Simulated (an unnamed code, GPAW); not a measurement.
# The (100) face of WSi2 (18-atom slab): surface electronic structure, part 2 of 4

Wanted: the bands by layer, the work function or ionisation potential, and valence spectra of the (100) face of WSi2 (18-atom slab). Spin–orbit coupling is left out of the bands unless a step names it.

The unnamed code and GPAW 26.7.0; DFT, PBE, plane-wave PAW, default files, scalar-relativistic (the session's first sound run).

So far, work function, upper face (eV): step 2 (relaxation) 4.91.

## Step 3: Bands by layer

This is the main run. States are solved along the surface zone's path and weighed by where they lie along the normal, since photoemission sees the top layers.

Contents of input.yaml:

```yaml
crystal:
  lattice:
    - [3.2138, 0.0, 0.0]
    - [0.0, 7.8299, 0.0]
    - [0.0, 0.0, 24.0345]
  atoms:
    - { symbol: Si, position: [1.0, 0.6732914998, 0.6675505051] }
    - { symbol: Si, position: [1.0, 0.3267085002, 0.6675505051] }
    - { symbol: W, position: [1.0, 1.0, 0.6622827085] }
    - { symbol: Si, position: [0.5, 0.8308931436, 0.6024616606] }
    - { symbol: Si, position: [0.5, 0.1691068564, 0.6024616606] }
    - { symbol: W, position: [0.5, 0.5, 0.5998554109] }
    - { symbol: Si, position: [1.0, 0.6653, 0.533429029] }
    - { symbol: Si, position: [1.0, 0.3347, 0.533429029] }
    - { symbol: W, position: [1.0, 1.0, 0.533429029] }
    - { symbol: Si, position: [0.5, 0.8347, 0.466570971] }
    - { symbol: Si, position: [0.5, 0.1653, 0.466570971] }
    - { symbol: W, position: [0.5, 0.5, 0.466570971] }
    - { symbol: W, position: [1.0, 1.0, 0.4001445891] }
    - { symbol: Si, position: [1.0, 0.6691068564, 0.3975383394] }
    - { symbol: Si, position: [1.0, 0.3308931436, 0.3975383394] }
    - { symbol: Si, position: [0.5, 0.8267085002, 0.3324494949] }
    - { symbol: Si, position: [0.5, 0.1732914998, 0.3324494949] }
    - { symbol: W, position: [0.5, 0.5, 0.3377172915] }
kpoints:
  mp_grid: { grid: [12, 6, 1] }
scf:
  occupations: { method: fermi_dirac, width: 0.05 }
  n_extra_bands: 16
hamiltonian:
  xc: pbe
  pseudopotentials: { kind: paw }
output:
  forces: true
  write_potential: true
  volumetric_format: []
  dos:
    projected:
      site_lists:
        layer_1: [1, 0, 2]
        layer_2: [4, 3, 5]
        layer_3: [8, 7, 6]
        middle: [9, 10, 11]
        other_layers: [12, 13, 14, 15, 16, 17]
    de: 0.05
    e_range: [-30, 12]
    method: { smearing: { sigma: 0.15, scheme: gaussian } }
  eigenstates:
    kpoints:
      - [0.5, 0.0, 0.0]
      - [0.45833333, 0.0, 0.0]
      - [0.41666667, 0.0, 0.0]
      - [0.375, 0.0, 0.0]
      - [0.33333333, 0.0, 0.0]
      - [0.29166667, 0.0, 0.0]
      # [... 28 more points ...]
      - [0.5, 0.16666667, 0.0]
      - [0.5, 0.08333333, 0.0]
    e_range: [-8.0, 4.0]
    unfold:
      supercell_matrix: [[1, 0, 0], [0, 1, 0], [0, 0, 1]]
      layers:
        axis: 3
        edges: [0.170413, 0.433357, 0.433457, 0.566541, 0.566641, 0.833977]
```

Command:

```bash
$ dft run input.yaml --threads 8 --pin off --max-ram 24576MiB --backend cpu --events-out ev --progress --plain --runs-dir out
```

Numbers of over 12 decimals in the logs are rounded to 6 here.

Output:

```text
[...]
Crystal: 18 atoms, lattice volume = 604.798 Å³
Basis set: ecut = 420 eV, 11853 PW (Γ), exchange–correlation on 48×108×324 points (8 copies of the dense FFT grid, shifted against one another)
Bands: 82, of which v1, the nominal top of the filled ones, is band 66 counted from 1 (65 counted from 0)
Symmetry: 8 space group operations
[...]
k-points: 28 of 72
[...]
SCF iter   1: F=—  HF=-69936.424932 eV  |F-HF|=—  |Δ(HF+E_count)|=         —  Δρ=5.01e-3  dr2=3.71e-1  ethr=1.77e-3  ⟨swp⟩=9.9  Hψ=12956  notcnv=0  defer=59
[...]
SCF iter   9: F=-69936.381737 eV  HF=-69936.381737 eV  |F-HF|=7.62e-8  |Δ(HF+E_count)|=   2.81e-7  Δρ=1.64e-6  dr2=1.31e-8  ethr=7.58e-11  ⟨swp⟩=26.7  Hψ=22909  notcnv=0
SCF 1 converged in 9 iterations: F = -69936.381737 eV  dr2 = 1.31e-8
[...]
NSCF: frozen V_eff on 36 k-points
[...]
SCF converged after 9 iterations
Free energy (F): -69936.381737 eV
[...]
Internal energy: -69936.301200 eV  (E = F + TS)
E sigma→0 (E₀):  -69936.341468 eV
Entropy (-TS):   -0.080537 eV (-4.474 meV/atom)
Fermi energy:    3.671878 eV
[...]
--- Forces (eV/Å), atoms counted from 1 ---
  atom   1  Si     0.00000000    -0.01166654    -0.00328651
  atom   2  Si    -0.00000000     0.01166654    -0.00328651
  atom   3  W      0.00000000     0.00000000    -0.02832122
  atom   4  Si    -0.00000000    -0.00594275    -0.00373317
  atom   5  Si     0.00000000     0.00594275    -0.00373317
  atom   6  W      0.00000000     0.00000000     0.01142533
  atom   7  Si     0.00000000     0.23980800     0.15333854
  atom   8  Si     0.00000000    -0.23980800     0.15333854
  atom   9  W      0.00000000     0.00000000    -0.14173913
  atom  10  Si     0.00000000    -0.23980800    -0.15333854
  atom  11  Si     0.00000000     0.23980800    -0.15333854
  atom  12  W      0.00000000     0.00000000     0.14173913
  atom  13  W      0.00000000     0.00000000    -0.01142533
  atom  14  Si     0.00000000     0.00594275     0.00373317
  atom  15  Si    -0.00000000    -0.00594275     0.00373317
  atom  16  Si    -0.00000000     0.01166654     0.00328651
  atom  17  Si     0.00000000    -0.01166654     0.00328651
  atom  18  W      0.00000000     0.00000000     0.02832122
  max |Σ_I F_I| component: 8.67e-17 eV/Å
--- Band table (eV; the first three rows and the last of 28) ---
  k-point 0: bands = [... 62 lower, 3.2292, 3.7117, 3.9253, 4.0109, 4.0137, 4.1200, 4.6065, 4.6535, ... 12 higher]
  k-point 1: bands = [... 62 lower, 3.2340, 3.4586, 3.8788, 3.9437, 4.2453, 4.3589, 4.6189, 4.6773, ... 12 higher]
  k-point 2: bands = [... 62 lower, 3.2842, 3.4446, 3.6244, 3.8916, 4.4590, 4.6106, 4.6861, 4.7079, ... 12 higher]
  k-point 27: bands = [... 62 lower, 3.1793, 3.1793, 3.9273, 3.9273, 3.9900, 3.9900, 4.1790, 4.1790, ... 12 higher]
```

The job ended after 33 s (8 threads of Arm Neoverse V2, shared host; peak memory 3.2 GiB; 4.3 min of CPU time).

In the SCF lines HF is the Harris–Foulkes energy and dr2 the Hartree energy of the density residual, in eV; the loop may stop once dr2 is under the threshold and the program's other checks hold. Hψ counts applications of the Hamiltonian.

This step gave:

- free energy: -69936.3817 eV
- energy at zero smearing: -69936.3415 eV
- smearing term TS: 0.08054 eV
- Fermi energy: 3.672 eV
- zero of energy: Fermi level
- share of occupied states in no projected shell: 0.0178 of the occupied states in the window
- DOS at the Fermi level: 9.464 states/eV/cell
- work function, upper face: 4.907 eV
- work function, lower face: 4.907 eV

A(k,E), total over k along the path and E. Zero: Fermi level.

Ten even steps from '_' (0.3 eV⁻¹) to '@' (11.3 eV⁻¹), each cell a mean:
```
****++++========--::::::::::------==========----==----==++======++++**##**
--======++++==--::::::::::::::::--------==++==----++**++==--------====----
----====--------------::------::::::......::======--::::::::::::::--==----
____..::::::..::::----==----------------======----::::::........----..____
________..::::::::::--------==++++++++==::......::::::::::----==--..______
......____..::------====++++==--::::::::::::......::--==++****==--::::....
::::--==========++++++==------------------::::::::::::------::------::::::
--==========++****++++++++++======------========------::::::::::------==--
==------====++====++**++++++++++==++++++++++++========--::::::::::----====
++++++====++++****++==++++++****************##############********++++++++
++++**########++==++++**####%%%%@@@@@@@@@@%%%%%%%%%%########%%##****++++++
####******======++==****++++====++====++****++**++++++++========++++****##
++++==::::--==++==++==::::::::--------------==--==++==::::::::----++++++++
::------::--::::----::::::::--::::::------======--==++==--::::::::------::
--::::--==::::::::::::::::::..::::..______..::--::....------::::::....::--
..::::------------..........::::::::......::--====--....--++**==--::::::..
::::--::::--==++--::::::....____..::------::::::--====--==========--::::::
::::----==--==::::::::::::..........______________..::----::::::--------::
----::::::--........::::::::::::..________________________........::------
--::....::..................::....______________________........::::::::--
__..::::________....____________..........::::::------::::........________
........____________________..__....::::::::------------::__________......
```
Columns: k along the path (Å⁻¹) from 0 to 2.76 (not evenly spaced); rows upwards: E (eV) from -7.7 to 3.07.

A(k,E), top over k along the path and E. Zero: Fermi level.

Ten even steps from '_' (0.08 eV⁻¹) to '@' (3.45 eV⁻¹), each cell a mean:
```
##****++++==++==--::..::::::--------========----====--==++======++++**%%##
====++++****==----::::::::::::::----::----====--==**##**====--====++++====
====++++==--========------------::::......::==++++--::--------::::==++====
__....----::::::--==++++++++============++**++++----::::::......--==....__
________..----::::----====++++********++--::..::------::----==++==..______
::::::......::======++******==--::::::::----::..::--==**##@@@@##==----::::
----==++++++++++****++==================--::--------==++++==========------
++++**++++****####**************++======++****++++++==------------==++++++
++++==++******++++**####**********########******++++++==--::::::----==++++
**##**++++++****##++++++****####%%%%%%%%%%%%%%%%%%%%%%%%%%##########******
++++**########**++++++**######%%@@@@@@@@@@@@@@@@@@%%############******++++
**********==--==++++****++++++==++++++++**##****++++++++++====++**++******
++++==--::--++++==**==::::::::------------====--==++==----------==++++++++
::------::--::::==--::::::----::::--------==========++++==------::--==--::
----::--==--::--::::::::::::::::::..____....::----::::------::----....::--
::::--========----::::....::::::::::....::----====--::::--++**++----::::::
------::::++++++----::::::::..__..::====--::::::::==++==========++==------
--------==----::::::::::::::........______________..::----::::::::--==----
----::------..........::::::::::..____________________________....::::----
--::::......................::::..______________................::::::::--
__..::..________......__________....::::::::----======--::........________
::......____________________..__..::::::::--------------::..________..::::
```
Columns: k along the path (Å⁻¹) from 0 to 2.76 (not evenly spaced); rows upwards: E (eV) from -7.7 to 3.07.

A(k,E), middle over k along the path and E. Zero: Fermi level.

Values in eV⁻¹, 12 rows by 16 columns, each cell a mean:
```
1.93 1.84 1.83 1.56 1.26 1.43 1.63 1.93 2.28 2.01 1.59 1.95 1.75 1.50 1.96 2.11
0.78 1.14 0.93 0.78 0.90 0.93 0.92 0.89 0.80 1.11 1.30 0.91 0.74 0.69 1.03 0.77
0.19 0.26 0.53 0.66 0.81 1.01 1.23 1.20 1.04 0.53 0.65 0.85 0.96 0.97 0.40 0.19
0.55 0.73 0.96 1.44 1.73 1.62 1.31 1.21 1.17 0.89 0.61 0.57 0.63 0.69 0.61 0.55
0.99 1.00 1.33 1.63 1.65 1.48 1.34 1.06 1.08 1.36 1.07 1.04 1.08 1.04 1.03 1.01
1.86 2.47 2.73 2.16 2.23 2.89 3.10 3.39 3.34 3.04 3.03 2.70 3.01 2.94 2.31 1.81
2.89 2.18 1.87 2.25 2.16 1.82 1.79 1.76 1.76 1.88 2.16 2.12 1.46 1.48 2.22 2.92
1.33 1.33 1.13 1.04 1.29 1.11 1.09 1.04 1.19 1.61 1.39 1.67 1.15 0.88 1.30 1.29
0.90 1.04 0.95 1.20 0.60 0.53 0.70 0.85 1.01 1.38 1.70 0.99 1.63 1.95 1.03 0.88
1.14 1.39 1.73 1.25 0.89 0.73 0.52 0.68 0.58 0.38 0.67 1.43 1.57 1.50 1.51 1.07
1.31 0.90 1.03 0.68 0.78 0.87 0.85 0.25 0.14 0.17 0.28 0.39 0.54 0.72 1.14 1.54
0.54 0.90 0.18 0.28 0.40 0.42 0.44 0.53 0.48 0.73 1.21 1.32 0.57 0.31 0.28 0.37
```
Columns: k along the path (Å⁻¹) from 0 to 2.76 (not evenly spaced); rows upwards: E (eV) from -7.7 to 3.07.

Peaks of A(k,E) at the labelled points: for each region the eleven nearest the zero at most, each over 6 % of that point's highest, and the highest may be left out; weight and spread sum the levels within three half widths or 0.3 eV, so near peaks share levels. Peaks of the spectral function, the first 40 of 121 rows:

| point | weight on | E (eV) | A (1/eV) | weight near the peak | rms spread of levels (eV) |
| --- | --- | --- | --- | --- | --- |
| X | total | -4.24 | 4.274 | 4 | 0.256 |
| X | total | -3.74 | 4.5 | 4 | 0.256 |
| X | total | -2.92 | 8.464 | 8 | 0.21 |
| X | total | -2.52 | 8.888 | 12 | 0.364 |
| X | total | -1.96 | 5.982 | 10 | 0.444 |
| X | total | -1.4 | 7.862 | 8 | 0.383 |
| X | total | -0.84 | 5.33 | 8 | 0.376 |
| X | total | -0.54 | 4.983 | 4 | 0.165 |
| X | total | 0.18 | 3.913 | 2 | 0 |
| X | total | 2.1 | 7.04 | 4 | 0.033 |
| X | total | 2.88 | 9.21 | 8 | 0.185 |
| X | top | -5.1 | 1.507 | 1.486 | 0.284 |
| X | top | -4.26 | 1.433 | 1.297 | 0.255 |
| X | top | -3.74 | 1.42 | 1.297 | 0.255 |
| X | top | -2.92 | 2.704 | 2.281 | 0.19 |
| X | top | -2.6 | 2.514 | 2.915 | 0.269 |
| X | top | -1.94 | 2.077 | 3.317 | 0.41 |
| X | top | -1.4 | 3.201 | 3.295 | 0.379 |
| X | top | -0.84 | 2.22 | 3.251 | 0.365 |
| X | top | 0.2 | 1.764 | 0.942 | 0 |
| X | top | 2.1 | 2.762 | 1.6 | 0.033 |
| X | top | 2.88 | 3.115 | 2.585 | 0.178 |
| X | middle | -5.1 | 1.129 | 1.026 | 0.284 |
| X | middle | -4.24 | 1.406 | 1.403 | 0.255 |
| X | middle | -3.74 | 1.657 | 1.403 | 0.255 |
| X | middle | -2.92 | 3.05 | 3.433 | 0.224 |
| X | middle | -2.48 | 4.057 | 4.719 | 0.331 |
| X | middle | -1.38 | 1.458 | 1.408 | 0.375 |
| X | middle | -0.52 | 1.295 | 0.845 | 0.141 |
| X | middle | 0.16 | 0.387 | 0.117 | 0 |
| X | middle | 2.08 | 1.517 | 0.797 | 0.03 |
| X | middle | 2.9 | 2.981 | 3.929 | 0.26 |
| Γ | total | -3.82 | 3.961 | 3 | 0.172 |
| Γ | total | -2.18 | 9.977 | 10 | 0.294 |
| Γ | total | -1.52 | 7.003 | 9 | 0.38 |
| Γ | total | -1.16 | 6.452 | 7 | 0.332 |
| Γ | total | -0.54 | 7.727 | 7 | 0.342 |
| Γ | total | 0.32 | 7.386 | 5 | 0.137 |
| Γ | total | 0.96 | 5.02 | 5 | 0.347 |
| Γ | total | 1.4 | 5.028 | 6 | 0.331 |

The DOS has structure finer than the step of the table below, so its rows give means over 1 eV, whole bins alone (the curve runs from -15.1 to 2.83 eV). Peaks (eV: height): total -2.2: 21.3, -0.5: 12.5, 1.3: 8.85, 2.1: 10.7; W 5d -2.2: 12.3, -0.5: 7.62; Si 3p -4.8: 4.91, -2.1: 7.47, 1.2: 2.98, 2.1: 3.49; Si 3s -11.1: 1.39, -9.2: 2.36, -8.2: 3.24, 2.0: 1.21; W 6s -12.0: 0.487, -3.4: 0.622, -0.5: 0.530, 2.1: 0.533.

* holds the states left over by the projection beside any projected weight of its own. The DOS by E, zero at the Fermi level; means over each step; values in states/eV/cell:

```csv
E (eV),total,W 5d,Si 3p,Si 3s,W 6s,W 6p*
-14,2.6e-4,0,1.5e-5,1.4e-4,9.8e-5,0
-13,0.680,0.00481,0.0827,0.366,0.222,0.00349
-12,1.71,0.0368,0.384,0.896,0.373,0.0191
-11,2.49,0.128,0.728,1.30,0.300,0.0435
-10,3.65,0.355,1.13,1.81,0.291,0.0625
-9,4.32,0.761,1.27,2.04,0.184,0.0714
-8,5.46,1.09,1.69,2.44,0.166,0.0794
-7,3.84,0.947,1.37,1.36,0.129,0.0457
-6,4.37,1.10,2.25,0.685,0.273,0.0571
-5,7.17,1.85,4.05,0.778,0.359,0.127
-4,6.32,2.21,2.77,0.864,0.321,0.154
-3,10.4,4.95,3.80,0.973,0.412,0.300
-2,17.9,9.82,6.50,0.853,0.180,0.542
-1,10.8,5.68,4.07,0.494,0.176,0.367
0,8.38,5.26,2.15,0.356,0.235,0.381
1,6.24,3.22,1.96,0.556,0.245,0.266
2,8.56,4.06,2.68,0.975,0.385,0.458
```

This run's widths, added to any smearing of the DOS itself: Gaussian 0.35 eV, Lorentzian 0.1 eV plus 0.03 an eV of depth. The intensity by binding energy, zero at the Fermi level; values in % of the maximum within 13 eV:

| binding energy (eV) | 21.2 eV | 60 eV | 100 eV | 1486.7 eV | 9251.7 eV |
| --- | --- | --- | --- | --- | --- |
| -1 | 1.16 | 1.23 | 1.27 | 1.19 | 1.21 |
| 0 | 29.1 | 29.8 | 27.4 | 28.6 | 29.2 |
| 1 | 51.1 | 54.8 | 56.3 | 50.9 | 50.7 |
| 2 | 98.2 | 99.1 | 99.4 | 98.1 | 97.8 |
| 3 | 47.2 | 49.2 | 53.9 | 49.6 | 51.0 |
| 4 | 22.2 | 26.0 | 33.6 | 25.1 | 26.1 |
| 5 | 19.3 | 25.6 | 37.6 | 22.6 | 23.2 |
| 6 | 11.7 | 15.4 | 23.1 | 14.6 | 15.4 |
| 7 | 10.1 | 14.2 | 22.0 | 14.7 | 15.2 |
| 8 | 11.5 | 18.1 | 30.3 | 19.2 | 20.0 |
| 9 | 8.02 | 13.0 | 22.8 | 14.7 | 15.7 |
| 10 | 4.29 | 9.07 | 18.2 | 10.3 | 11.7 |
| 11 | 1.65 | 5.43 | 12.1 | 6.44 | 7.98 |
| 12 | - | 3.30 | 7.86 | 4.34 | 6.24 |
| 13 | - | 1.35 | 3.27 | 2.00 | 3.20 |
| 14 | - | 0.350 | 0.707 | 0.435 | 0.589 |
| 15 | - | 0.204 | 0.376 | 0.235 | 0.291 |

[end of part 2 of 4]

[Logs are printed without paths, hosts, clocks, repeated set-up lines and the standing remarks that a program may print on its own settings, such as how far it seeks lower states.]

[Hosts, paths, dates, database ids (printed as entryN), source tags and the programs' standing remarks are cut or masked in the printed files.]

[Maps of the electrostatic potential energy from the unnamed code leave out the sawtooth potential of an applied field or a dipole correction, so their vacuum need not be flat; work functions include it.]
